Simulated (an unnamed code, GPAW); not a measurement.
**Energy-loss spectra of Ga2SeS (model structure) at finite momentum**

What would EELS show for Ga2SeS (model structure) at finite q? The cell was made here by substitution or stacking, whether or not such a phase is known. The cell is first relaxed with the unnamed code.

Method: DFT, LDA, plane-wave PAW (GPAW data sets), scalar-relativistic, RPA, finite momentum transfer, in GPAW 26.7.0.

### 1. The starting structure

The cell holds 4 atoms: 1 Se, 2 Ga and 1 S. Its edges and angles: a = 3.711 Å, b = 3.711 Å, c = 33.206 Å, α = 90.0°, β = 90.0°, γ = 60.0°. The S of the upper face replaced by Se in a single layer of GaS. Vacuum lies along c. The height across the vacuum is the one that the program set for its solve, not the one typed.

### 2. Relaxation

The structure was built or cut out here, so it is relaxed before any spectrum is computed.

This step: DFT, LDA, plane-wave PAW, default files, scalar-relativistic, relaxation (unnamed code).

The input, input.yaml:

```yaml
crystal:
  lattice:
    - [3.7108056384, -5.8e-09, 0.0]
    - [1.8554028242, 3.2136519485, 0.0]
    - [0.0, 0.0, 20.56739631]
  atoms:
    - { symbol: Se, position: [0.0, 0.0, 0.61433657] }
    - { symbol: Ga, position: [0.6666666667, 0.6666666667, 0.56098839] }
    - { symbol: Ga, position: [0.6666666667, 0.6666666667, 0.43901161] }
    - { symbol: S, position: [0.3333333333, 0.3333333333, 0.38566343] }
  periodic: [true, true, false]
kpoints:
  mp_grid: { grid: [7, 7, 1] }
scf:
  occupations: { method: fermi_dirac, width: 0.05 }
hamiltonian:
  xc: lda
output:
  forces: true
  stress: true
relax:
  f_tol: 0.02
  max_steps: 50
  cell: {}
```

On the command line:

```bash
dft run input.yaml --threads 1 --pin off --max-ram 4096MiB --backend cpu --events-out ev --progress --plain --runs-dir out
```

Numbers of over 12 decimals in the logs are rounded to 6 here.

The log of the run:

```text
[...]
cell:  # Å, volume = 378.8512 Å³
    - [3.629593, -5.660106195895766e-9, 0]
    - [1.814797, 3.143320, 0]
    - [0, 0, 33.206422]
  atoms:
    - { symbol: Se, position: [-2.7749803282085064e-17, 2.35604993060179e-18, 0.380621] }
    - { symbol: Ga, position: [0.666667, 0.666667, 0.344579] }
    - { symbol: Ga, position: [0.666667, 0.666667, 0.272320] }
    - { symbol: S, position: [0.333333, 0.333333, 0.241241] }
[key lines of the parts left out:]
SCF converged after 8 iterations
Free energy (F): -13668.970683 eV
Fermi energy:    -5.033491 eV
P = ½ c Tr σ = 0.0121 N/m
```

It took 33 s on 1 thread of Arm Neoverse V2, shared host; peak memory 0.46 GiB.

With the open boundary the program solves in a cell lengthened to 33.2 Å along the normal; volumes below are of that cell.

Relaxation path:

```csv
step,energy less that of the first step (eV),largest force component (eV/Å),volume (Å³)
1,0.0000,1.1264,395.99
2,-0.1239,0.1677,385.16
3,-0.1303,0.0773,380.71
4,-0.1310,0.0039,378.85
5*,-0.1303,0.0041,378.85
```

Relaxation steps marked * repeat the geometry before them on a plane-wave basis chosen anew for their cell, so energy and pressure can jump there.

Forces are held to the 6 operations that the run works with; a distortion that breaks them can't arise in this run.

```csv
cell as run,before,after,change
a (Å),3.711,3.630,-2.2 %
b (Å),3.711,3.630,-2.2 %
```

The atoms that moved most (Å, along periodic axes as changes of fractional coordinates times the final cell, across vacuum about the mean position):

```csv
atom,dx,dy,dz,length
Ga2,0.000,0.000,-0.096,0.096
S4,0.000,0.000,0.079,0.079
Ga3,0.000,0.000,0.013,0.013
```

The relaxed structure:

```
Se Ga S
1.0
     3.62959    0.00000    0.00000
     1.81480    3.14332    0.00000
     0.00000    0.00000   33.20642
Se Ga S
1 2 1
Direct
  0.00000 0.00000 0.38062
  0.66667 0.66667 0.34458
  0.66667 0.66667 0.27232
  0.33333 0.33333 0.24124
```

The relaxation ends with a largest force component of 0.0041 eV/Å.

### 3. Ground state

The self-consistent density comes first; it also tells whether there is a gap, which decides the occupations and the need for a Drude term.

This step: DFT, LDA, plane-wave PAW (GPAW data sets), scalar-relativistic, ground state (GPAW 26.7.0).

The cell differs from the one that the last finished run ended in (c 33.206 → 20.567 Å).

The input, gs.py:

```python
from ase import Atoms
from ase.dft.bandgap import bandgap
from gpaw import GPAW, PW, FermiDirac

atoms = Atoms(['Se', 'Ga', 'Ga', 'S'],
              cell=[[3.629593236629, -0.000000005679, 0.000000000000],
                    [1.814796623233, 3.143319945485, 0.000000000000],
                    [0.000000000000, 0.000000000000, 20.567396310000]],
              scaled_positions=[[1.000000000000, 0.000000000000, 0.612514997000],
                                [0.666666666667, 0.666666666667, 0.554324836600],
                                [0.666666666667, 0.666666666667, 0.437661226400],
                                [0.333333333333, 0.333333333333, 0.387485003000]],
              pbc=[True, True, False])
atoms.calc = GPAW(mode=PW(400), xc='LDA', kpts={'size': (7, 7, 1), 'gamma': True},
                  occupations=FermiDirac(0.05), maxiter=150, txt='gs.txt')
print('energy (eV)', atoms.get_potential_energy())
print('Fermi level (eV)', atoms.calc.get_fermi_level())
print('valence electrons', atoms.calc.get_number_of_electrons())
print('gap (eV)', bandgap(atoms.calc, output=None)[0])
print('direct gap (eV)', bandgap(atoms.calc, direct=True, output=None)[0])
atoms.calc.write('gs.gpw')
```

On the command line:

```bash
OMP_NUM_THREADS=1 python gs.py
```

The log of the run:

```text
__  _  _
 | _ |_)|_||  |
 |__||  | ||/\| - 26.7.0

Versions:
  Python: 3.12.14
  ASE:    3.29.0
  Numpy:  2.5.5
  Scipy:  1.18.1
  Libxc:  7.0.0

Input parameters:
  mode=PW(ecut=400.0),
  kpts=MonkhorstPack(size=(7, 7, 1), gamma=True),
  maxiter=150,
  occupations=Occupations(name='fermi-dirac', width=0.05, fixmagmom=False),
  xc=XC(name='LDA')

Diagonalizing LCAO Hamiltonian
Converting LCAO to pw mode

[...]
|         13 |         3.290 |     0.000 |
|         14 |         3.404 |     0.000 |

Gap: 2.241 eV
Transition (v -> c):
  (s=0, k=1, n=8, [0.14, 0.14, 0.00]) -> (s=0, k=0, n=9, [0.00, 0.00, 0.00])
Direct/indirect transitions are different
Direct gap: 2.366 eV
Transition at: (s=0, k=0, n=8, [0.00, 0.00, 0.00])
vacuum-level: 3.824  # V

--- standard output ---
energy (eV) -18.202667
Fermi level (eV) -1.245850
valence electrons 18.0
gap (eV) 2.240791
direct gap (eV) 2.365926
[key lines of the parts left out:]
Converged in 13 steps
Free energy:     -18.202667
dipole moment: (-18.168972, -10.489861, 0.020256)  # |e|*Ang
```

Read-outs, printed or worked out from the files:

```
energy                 : -18.20 eV
Fermi energy           : -1.246 eV
gap on the k-mesh      : 2.241 eV
direct gap on the mesh : 2.366 eV
electrons              : 18
```

There is a gap, 2.24 eV on this mesh (points off the mesh can give less).

### 4. Bands for the response

The response needs many more empty bands than the density does.

This step: DFT, LDA, plane-wave PAW (GPAW data sets), scalar-relativistic, bands at fixed density (GPAW 26.7.0).

The input, nscf.py:

```python
from ase.dft.bandgap import bandgap
from gpaw import GPAW, FermiDirac

calc = GPAW('gs.gpw').fixed_density(kpts={'size': (20, 20, 1), 'gamma': True}, nbands=58, convergence={'bands': 52},
                                    occupations=FermiDirac(0.001), txt='nscf.txt')
print('gap (eV)', bandgap(calc, output=None)[0])
print('direct gap (eV)', bandgap(calc, direct=True, output=None)[0])
print('top band over the Fermi level (eV)', min(calc.get_eigenvalues(kpt=k)[51] for k in range(len(calc.get_ibz_k_points()))) - calc.get_fermi_level())
calc.write('full.gpw', mode='all')
```

On the command line:

```bash
OMP_NUM_THREADS=1 python nscf.py
```

The log of the run:

```text
Diagonalizing LCAO Hamiltonian
Converting LCAO to pw mode
convergence criteria:
- Maximum integral of absolute [eigenst]ate change: 4e-08 eV^2 / valence electron
maximum number of iterations: 150

SCF iterations
|iter     |      energy | eigst |  dens |
|iter:   1||             | +3.62 |       |
|iter:   2||             | +2.27 |       |
|iter:   3||             | +1.27 |       |
[...]
|iter:  13||             | -6.69 |       |
|iter:  14||             | -7.22 |       |
|iter:  15||             | -7.56c|       |
SCF steps: 15
  __  _  _
 | _ |_)|_||  |
 |__||  | ||/\| - 26.7.0

Versions:
  Python: 3.12.14
  ASE:    3.29.0
  Numpy:  2.5.5
  Scipy:  1.18.1
  Libxc:  7.0.0

Input parameters:
  mode=PW(ecut=400.0),
  convergence={'bands': 52},
  gpts=array([18, 18, 96]),
  kpts=MonkhorstPack(size=(20, 20, 1), gamma=True),
  maxiter=150,
  nbands=58,
  occupations=Occupations(name='fermi-dirac', width=0.001, fixmagmom=False),
  parallel={},
  xc=XC(name='LDA')

--- standard output ---
gap (eV) 2.230035
direct gap (eV) 2.365926
top band over the Fermi level (eV) 17.741337
```

This step gave:

```
gap on the k-mesh : 2.230 eV
```

### 5. Loss at finite momentum

At finite momentum transfer the loss function −Im 1/ε shows plasmons and single-particle transitions.

This step: DFT, LDA, plane-wave PAW (GPAW data sets), scalar-relativistic, RPA, finite momentum transfer (GPAW 26.7.0).

The input, eels.py:

```python
import numpy as np
from gpaw.response.df import DielectricFunction

df = DielectricFunction('full.gpw', frequencies={'type': 'nonlinear', 'domega0': 0.03, 'omega2': 8},
                        ecut=50,
                        eta=0.05,
                        nbands=52,
                        truncation='2D',
                        txt='df.txt')
for i, q_c in enumerate([[0.0000000000, 0.1000000000, 0.0000000000], [0.0000000000, 0.2500000000, 0.0000000000], [0.0000000000, 0.5000000000, 0.0000000000]]):
    df.get_eels_spectrum(xc='RPA', q_c=np.array(q_c), filename=f'eels_{i}.csv')
```

On the command line:

```bash
OMP_NUM_THREADS=1 python eels.py
```

The log of the run:

```text
Using integrator: PointIntegrator
NonLinearFrequencyDescriptor(from 0.000 to 35.033 eV, 416 points)
Nonperiodic BCs:  [False False  True]
Using integrator: PointIntegrator
NonLinearFrequencyDescriptor(from 0.000 to 35.033 eV, 416 points)
Nonperiodic BCs:  [False False  True]

Calculating chi0 body with:
    Ground state adapter containing:
    Number of spins: 1
    Number of kpoints: 400
    Number of irreducible kpoints: 44
    Number of completely occupied states: 9
    Number of partially occupied states: 9

    Linear response parametrization:
    q_c: [0.0, 0.1, 0.0]
    Number of frequency points: 416
    Planewave cutoff: 50.0
    Number of bands: 52
    Number of planewaves: 175
    Broadening (eta): 0.05

Integrating chi0 body.

Symmetries of q_c:
    Direct symmetries (Uq -> q): 2
    Indirect symmetries (TUq -> q): 0
In total 2 allowed symmetries.

210 groups of equivalent kpoints. 47.5% reduction.

Integral kind: spectral function
```

Numbers from this step:

| Quantity | Value |
| --- | --- |
| centre of weight of the strongest loss peak in the window | 12.84 eV |

The momentum lies along (0.00, 1.00, 0.00); shown as far as the bands summed reach, 18 eV; for a sheet the height is as the program scales it. The loss function −Im 1/ε(q,E) by energy loss; read off at these points:

```csv
energy loss (eV),q = 0.20 Å⁻¹,q = 0.50 Å⁻¹,q = 1.00 Å⁻¹
0.00,0,0,0
0.50,3.2e-4,1.6e-4,1.1e-4
1.00,6.8e-4,3.4e-4,2.4e-4
1.50,0.00111,5.7e-4,4.1e-4
2.00,0.00176,9.7e-4,7.1e-4
2.50,0.00419,0.00512,0.00386
3.00,0.0313,0.0220,0.0148
3.50,0.0368,0.0252,0.0241
4.00,0.0496,0.0296,0.0541
4.50,0.0791,0.0273,0.0341
5.00,0.0787,0.0333,0.0326
5.50,0.123,0.0641,0.0421
6.00,0.156,0.0720,0.0484
6.50,0.209,0.114,0.0873
7.00,0.302,0.121,0.0938
7.50,0.347,0.132,0.0912
8.00,0.503,0.244,0.0896
8.50,0.679,0.202,0.0832
9.00,0.721,0.220,0.116
9.50,0.764,0.232,0.132
10.00,0.797,0.308,0.150
10.50,0.837,0.313,0.154
11.00,0.923,0.317,0.158
11.50,0.969,0.322,0.168
12.00,1.17,0.379,0.186
12.50,1.30,0.402,0.160
13.00,1.48,0.434,0.164
13.17,1.51,0.443,0.171
13.50,1.35,0.537,0.191
14.00,1.15,0.600,0.235
14.50,0.992,0.684,0.231
15.00,0.862,0.741,0.246
15.50,0.666,0.825,0.256
16.00,0.542,0.849,0.278
16.13,0.512,0.876,0.281
16.50,0.466,0.815,0.294
17.00,0.485,0.785,0.307
17.50,0.426,0.749,0.334
```

The loss function −Im 1/ε(q,E) (q = 0.20 Å⁻¹) has its highest peak at 13.2 eV.

### 6. Outcome

| Property | Result |
| --- | --- |
| centre of weight of the strongest loss peak in the window (loss at finite momentum, q = 0.20 per Å) | 12.8 eV |

**Reading.** At q = 0.20 Å⁻¹ the loss function has distinct maxima near 10.3 eV, 11.3 eV, 12.3 eV and 13.2 eV. Heights and fine structure depend on the k-mesh and the broadening typed. The window ends at 18 eV, and stronger loss can lie above it. Excitons are missing, and the LDA gap sets the onset of loss too low as a rule. Besides steps told in other documents, this task had 1 step that the program refused or didn't finish; those not told in a step above aren't shown.

[Machine, clock and banner lines and Python warnings are left out of the logs.]

[Logs are printed without paths, hosts, clocks, repeated set-up lines and the standing remarks that a program may print on its own settings, such as how far it seeks lower states.]

[Hosts, paths, dates, database ids (printed as entryN), source tags and the programs' standing remarks are cut or masked in the printed files.]
